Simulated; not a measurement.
# Charge state −1 of Hf_Zn in ZnS (F-43m), part 2 of 2

One charge state (−1) of a substitutional impurity in ZnS (F-43m), run in a cell of 54 host atoms with 1 Zn taken out and 1 Hf put in.

Plane-wave PAW DFT, r2SCAN; relaxation and single points of a defect supercell at fixed charge in a uniform background.

So far: Set-up; Relaxation, r2SCAN.

## Step 3: Levels and charges at this geometry

Level of this step: plane-wave PAW DFT, r2SCAN; single point of a charged defect supercell on the structure relaxed with r2SCAN; PAW set soft_1.

Defect states can disperse in a cell of this size, so the energy is taken again at a 2×2×2 shifted mesh, on the relaxed structure. This run also reports how far each state near the gap is spread, and the spin density at the nuclei.

The sampling is now a 2×2×2 shifted mesh.

File qm1_M1.point/input.yaml:

```yaml
crystal:
  checkpoint: "../qm1_M1.relax.run"
  host: checkpoint
total_charge: -1
basis:
  ecutwfc: 500
  xc_grid: 2
hamiltonian:
  xc: r2scan
  pseudopotentials: { kind: paw, paw: { folder: soft_1 } }
kpoints:
  mp_grid: { grid: [2, 2, 2], shift: [0.5, 0.5, 0.5] }
magnetization:
  spin_polarized: true
  initial_magnetization: 1
  spin_locking: { lock_magnetization: hard }
scf:
  occupations: { method: fermi_dirac, width: 0.01 }
  max_iter: 80
output:
  forces: true
  eigenvalues: true
  charged_corrections:
    epsilon: 6.09
    static_epsilon: 9.21
    defect_position: [0.666667, 0.333333, 0.666667]
  eigenstates: { localisation: true }
  populations: true
  efg: {}
checkpoint:
  read: "../qm1_M1.relax.run"
  write: "../qm1_M1.point.run"
  compress: false
  write_wavefunctions: false
  write_every: 100000
```

On the command line:

```bash
> dft run input.yaml --threads 4 --pin off --max-ram 15073MiB --backend cpu --events-out ev --progress --plain --runs-dir out
```

Numbers of over 12 decimals in the logs are rounded to 6 here.

The program printed:

```text
[...]
crystal.checkpoint: the structure is that of <dir>, a `relax` run, at its step 7: its result, under r2scan at a charge of -1 e; 54 atoms read, 0 with a starting moment; crystal.structure_sha256 for this input is
Hf: output.efg is read without spin–orbit coupling, which moves field gradients at and beside such atoms by some per cent and up to a factor of two; PAW files take it under magnetization.noncollinear and magnetization.spin_orbit
[...]
Crystal: 54 atoms, lattice volume = 1057.178 Å³
Basis set: ecut = 500 eV, 26813 PW (Γ), exchange–correlation on 180×180×180 points (8 copies of the dense FFT grid, shifted against one another)
Bands: 305, of which v1, the nominal top of the filled ones, is band 251 counted from 1 (250 counted from 0)
Symmetry: 1 space group operations
[...]
k-points: 4 of 8 (time reversal used)
[...]
Stability of the state it starts from, as read at its close in the collinear treatment: not read, because the mixer in use, unlike msr1, does not test its closes by its own steps (another_mixer); its run was given moments
Starting moments: Σ|m| = 1 μB on 54 of 54 sites; this step starts from the density that it was given
[...]
SCF iter  13: F=-126700.133162 eV  HF=-126700.133162 eV  |F-HF|=6.96e-9  |Δ(HF+E_count)|=   1.09e-8  Δρ=1.13e-6 (↑1.13e-6 ↓1.13e-6)  dr2=4.57e-8  dr2_τ=6.35e-10  dr2_m=2.86e-10  M=1.000 μB ∫|m|=2.240 μB  ethr=2.00e-11  ⟨swp⟩=16.4  Hψ=15266  notcnv=0
SCF 1 converged in 13 iterations: F = -126700.133162 eV  dr2 = 4.57e-8
[...]
SCF iter   5: F=—  HF=-126700.133157 eV  |F-HF|=—  |Δ(HF+E_count)|=   1.44e-3  Δρ=3.54e-5 (↑3.54e-5 ↓1.82e-5)  dr2=4.87e-5  dr2_τ=1.40e-6  dr2_m=2.83e-6  M=1.000 μB ∫|m|=2.234 μB  ethr=2.00e-7  ⟨swp⟩=1.6  Hψ=7047  notcnv=0
an SCF towards open shells with the spins of some unpaired electrons reversed, at the locked total moment, with the run's symmetry operations kept, reached no lower state that the run goes on to. This is no proof of a minimum
this state was not tested for a lower state beside it, because the mixer in use, unlike msr1, does not test its closes by its own steps (another_mixer; see scf.mixing.algorithm and scf.lower_state_search)
SCF converged after 13 iterations
Magnetization: 1.0000 μB (251.0000 up, 250.0000 down)
Absolute magnetization: 2.2742 μB (∫|ρ↑−ρ↓|, with the PAW one-centre terms)
[...]
Per-site moments (μB) at R_I (Å): [(-0.00325011, 0.959270), (6.587055160843244e-5, 0.953629), (-0.00347983, 0.960002), [... 51 left out ...]
Free energy (F): -126700.133162 eV
[...]
Internal energy: -126700.129832 eV  (E = F + TS)
E sigma→0 (E₀):  -126700.131497 eV
Entropy (-TS):   -0.003330 eV (-0.062 meV/atom)
Fermi energy:    9.215064 (↑ 8.938205, ↓ 9.546525) eV
[...]
--- Forces (eV/Å), atoms counted from 1 ---
  atom   1  Zn     0.02682345     0.01412736     0.02629193
  atom   2  S     -0.04218468     0.07293523    -0.04109599
  [... 2 atoms left out ...]
  atom   5  Zn     0.09235181    -0.03008323     0.02026865
  [... 3 atoms left out ...]
  atom   9  Zn     0.09216616     0.02031043    -0.02938573
  [... 12 atoms left out ...]
  atom  22  S     -0.04820404    -0.04755244    -0.04714173
  [... 1 atom left out ...]
  atom  24  S      0.08129698     0.08370211    -0.11267797
  atom  25  Zn    -0.02924010     0.02182871     0.09215595
  [... 2 atoms left out ...]
  atom  28  S      0.08118636    -0.11256704     0.08334716
  [... 8 atoms left out ...]
  atom  37  Zn     0.02156305    -0.03017194     0.09264099
  [... 2 atoms left out ...]
  atom  40  S     -0.11425969     0.08296453     0.08305163
  [... 6 atoms left out ...]
  atom  47  Hf    -0.05338906    -0.05540986    -0.05632916
  [... 3 atoms left out ...]
  atom  51  Zn     0.02126591     0.09266593    -0.02915898
  [... 3 atoms left out ...]
  max |Σ_I F_I| component: 6.32e-4 eV/Å
--- PAW observables at the nuclei: V_zz in 10²¹ V/m², potentials from the cell's mean, atoms counted from 1 ---
  [... 8 lines on atoms farther from the defect left out ...]
  atom   5  Zn V_zz =    -0.731844   η = 0.2022   by run symmetry: allowed
            electrostatic potential = -3942.688842 V   contact ρ = 169879.831796 e/Å³   contact ρ_s (e/Å³): all electrons +0.969934, valence +0.979006
  [... 6 lines on atoms farther from the defect left out ...]
  atom   9  Zn V_zz =    -0.729724   η = 0.2057   by run symmetry: allowed
[...]
atom  22  S  V_zz =    -5.380591   η = 0.0005   by run symmetry: allowed
[...]
atom  24  S  V_zz =    -5.239371   η = 0.0073   by run symmetry: allowed
[...]
atom  25  Zn V_zz =    -0.727498   η = 0.1998   by run symmetry: allowed
[...]
atom  28  S  V_zz =    -5.242067   η = 0.0071   by run symmetry: allowed
[...]
atom  37  Zn V_zz =    -0.731069   η = 0.1962   by run symmetry: allowed
[...]
atom  40  S  V_zz =    -5.242152   η = 0.0072   by run symmetry: allowed
[...]
atom  47  Hf V_zz =    +0.383493   η = 0.0540   by run symmetry: allowed
[...]
atom  51  Zn V_zz =    -0.729949   η = 0.2027   by run symmetry: allowed
[...]
--- Charged-cell corrections in eV (Makov–Payne, q = -1.000 e, ε = 6.090 of the electrons, 9.210 with the ions) ---
[...]
E_corr1          = +0.335193  (monopole, q²α_M/2εL)
  F Makov-Payne    = n/a  (the rows are of the electrons' constant alone; dft place-levels tells what screens the charge)
[...]
--- Band table (eV; the first three rows and the last of 8) ---
[...]
[... further k-points left out ...]
--- Löwdin populations: 54 sites ---
  site symbol       q [e]    m [muB]
     0     Zn     10.6840    -0.0058
     1      S      7.1344     0.0034
  [... 2 atoms left out ...]
     4     Zn     10.6883     0.0116
  [... 3 atoms left out ...]
     8     Zn     10.6883     0.0116
  [... 12 atoms left out ...]
    21      S      6.8889    -0.0223
  [... 1 atom left out ...]
    23      S      6.8824    -0.0230
    24     Zn     10.6883     0.0116
  [... 2 atoms left out ...]
    27      S      6.8824    -0.0230
  [... 8 atoms left out ...]
    36     Zn     10.6883     0.0116
  [... 2 atoms left out ...]
    39      S      6.8823    -0.0230
  [... 6 atoms left out ...]
    46     Hf     25.7464     1.3339
  [... 3 atoms left out ...]
    50     Zn     10.6883     0.0116
  [... 3 atoms left out ...]
  spilling = 0.011408 (of n_electrons = 501.000000)
```

The job ended after 18 min (4 threads of Intel Xeon 6975P-C (Granite Rapids), shared host; peak memory 10 GiB).

Reading the cycles: dr2 is the Hartree energy of the density residual (eV), the measure of convergence; HF is the Harris–Foulkes estimate of the energy, which meets the free energy F at convergence.

Under r2SCAN at a 2×2×2 shifted mesh the largest force component on this structure is 0.11 eV/Å, so it isn't at rest in these settings.

From eigenstates.tsv, first k-point; energies on the run's zero. The participation number counts the atoms that a state is spread over, of 54; bands count from 0.

| spin | band | energy (eV) | occupation | participation | largest share on | share |
| --- | --- | --- | --- | --- | --- | --- |
| down | 244 | 5.210 | 1.00 | 44.1 | S14 | 0.04 |
| down | 245 | 5.294 | 1.00 | 40.5 | S20 | 0.04 |
| down | 246 | 5.294 | 1.00 | 40.5 | S4 | 0.04 |
| down | 247 | 5.681 | 1.00 | 39.6 | S14 | 0.04 |
| down | 248 | 5.681 | 1.00 | 39.6 | S14 | 0.04 |
| down | 249 | 8.940 | 1.00 | 52.3 | Zn3 | 0.02 |
| down | 250 | 9.603 | 0.00 | 37.5 | Hf47 | 0.08 |
| down | 251 | 9.757 | 0.00 | 12.8 | Hf47 | 0.24 |
| down | 252 | 9.757 | 0.00 | 12.8 | Hf47 | 0.24 |
| down | 253 | 9.798 | 0.00 | 42.3 | Hf47 | 0.07 |
| down | 254 | 9.863 | 0.00 | 49.1 | Zn13 | 0.04 |
| up | 245 | 5.288 | 1.00 | 40.9 | S12 | 0.04 |
| up | 246 | 5.288 | 1.00 | 40.9 | S44 | 0.04 |
| up | 247 | 5.679 | 1.00 | 39.3 | S14 | 0.04 |
| up | 248 | 5.680 | 1.00 | 39.3 | S14 | 0.04 |
| up | 249 | 8.709 | 1.00 | 3.5 | Hf47 | 0.52 |
| up | 250 | 8.709 | 1.00 | 3.5 | Hf47 | 0.52 |
| up | 251 | 8.951 | 0.21 | 52.6 | Zn3 | 0.02 |
| up | 252 | 9.546 | 0.00 | 22.2 | Hf47 | 0.16 |
| up | 253 | 9.787 | 0.00 | 41.2 | Hf47 | 0.07 |
| up | 254 | 9.800 | 0.00 | 16.0 | Hf47 | 0.21 |
| up | 255 | 9.800 | 0.00 | 16.0 | Hf47 | 0.21 |

Valence electrons by atom (Löwdin), nearest atoms first, with the excess over far atoms of the same element, which can also hold differences between inequivalent host sites (the log counts sites from 0):

| atom | distance from the centre (Å) | electrons | excess |
| --- | --- | --- | --- |
| Hf47 | 0.02 | 25.746 | - |
| S40 | 2.44 | 6.882 | -0.255 |
| S24 | 2.45 | 6.882 | -0.255 |
| S28 | 2.45 | 6.882 | -0.255 |
| S22 | 2.47 | 6.889 | -0.249 |
| Zn5 | 3.84 | 10.688 | 0.004 |
| Zn9 | 3.84 | 10.688 | 0.004 |
| Zn37 | 3.84 | 10.688 | 0.004 |

The largest moments in the atoms' spheres: Hf47 0.59, Zn11 0.01, Zn43 0.01, Zn53 0.01, Zn29 0.01, Zn45 0.01 μB.

From the caveats of place-levels on the r2SCAN run of this state at a 2×2×2 shifted mesh, each cut to its opening words:

- charge −1 (1 μB): a band-filling correction moves a carrier to the host's band edge, which changes its energy by -1.006 eV
- charge −1 (1 μB): the host's ions (past the first shell or, of a walk that freed a part, those that it held) aren't shown at rest: they stand up to 0.048 Å off their sites, 1.47 [...]
- charge −1 (1 μB): its moments are held at its close (magnetization.spin_locking), by a field of 0.270 eV a Bohr magneton, and its energy and levels are of the state that this [...]
- charge −1 (1 μB): flagged: stability check not made

## Step 4: Outcome

| Property | Result |
| --- | --- |
| charge | −1 |
| total moment | 1.00 μB, locked in the input |
| energy gained in the first finished relaxation of this state as set up | 1.00 eV, from the randomly displaced start |
| largest displacement from the ideal sites | 0.15 Å |
| neighbours of Hf47 | S 2.45, S 2.45, S 2.45, S 2.46, Zn 3.84, Zn 3.84, Zn 3.84, Zn 3.84, Zn 3.84, Zn 3.84, Zn 3.84, Zn 3.84, Zn 3.84, Zn 3.87 Å |
| move of Hf47 off its site | 0.02 Å |
| states at the filling edge | filled in part |

In words: At charge −1 the cell relaxes by 1.00 eV from its start (a figure that depends in part on that start) in its first finished relaxation; after the last one (r2SCAN) atoms stand up to 0.15 Å from the ideal sites. place-levels (r2SCAN) holds charge −1 at 1 μB, and puts (0/−1) at 2.70 eV (with band filling) above the valence top, with a gap of 2.70 eV. The energy fell by 0.999 eV from the randomly displaced start; against the sites as typed, S22 ends farthest off, by 0.15 Å, once the mean shift is taken out. Against a neutral run at the same places, place-levels reads the difference in charge as narrow (0.00 Å where it is widest against the cell, wide from 1.62 Å); the carrier so read can be that of either run. Under r2SCAN at a 2×2×2 shifted mesh, some levels at the filling edge are filled in part, under a smearing of 0.01 eV. Under r2SCAN at a 2×2×2 shifted mesh, the place-levels run that reads this state adds a band-filling term of -1.01 eV, which it does where it finds carriers beyond a band edge of the host. What this leaves open: r2SCAN makes the gap too small and tends to spread out bound carriers; spin–orbit coupling, which can matter with heavy atoms, is left out; force components of up to 0.11 eV/Å remain in a run at the final settings.

[Logs are printed without paths, hosts, clocks, repeated set-up lines and the standing remarks that a program may print on its own settings, such as how far it seeks lower states.]

[Hosts, paths, dates, database ids (printed as entryN), source tags and the programs' standing remarks are cut or masked in the printed files.]

[A defect's name tells the site on which it was built; relaxed atoms can leave that site.]

[For some hosts the program warned that the k-mesh of the response run may be too coarse for force constants and the static dielectric constant; such warnings are not shown here.]
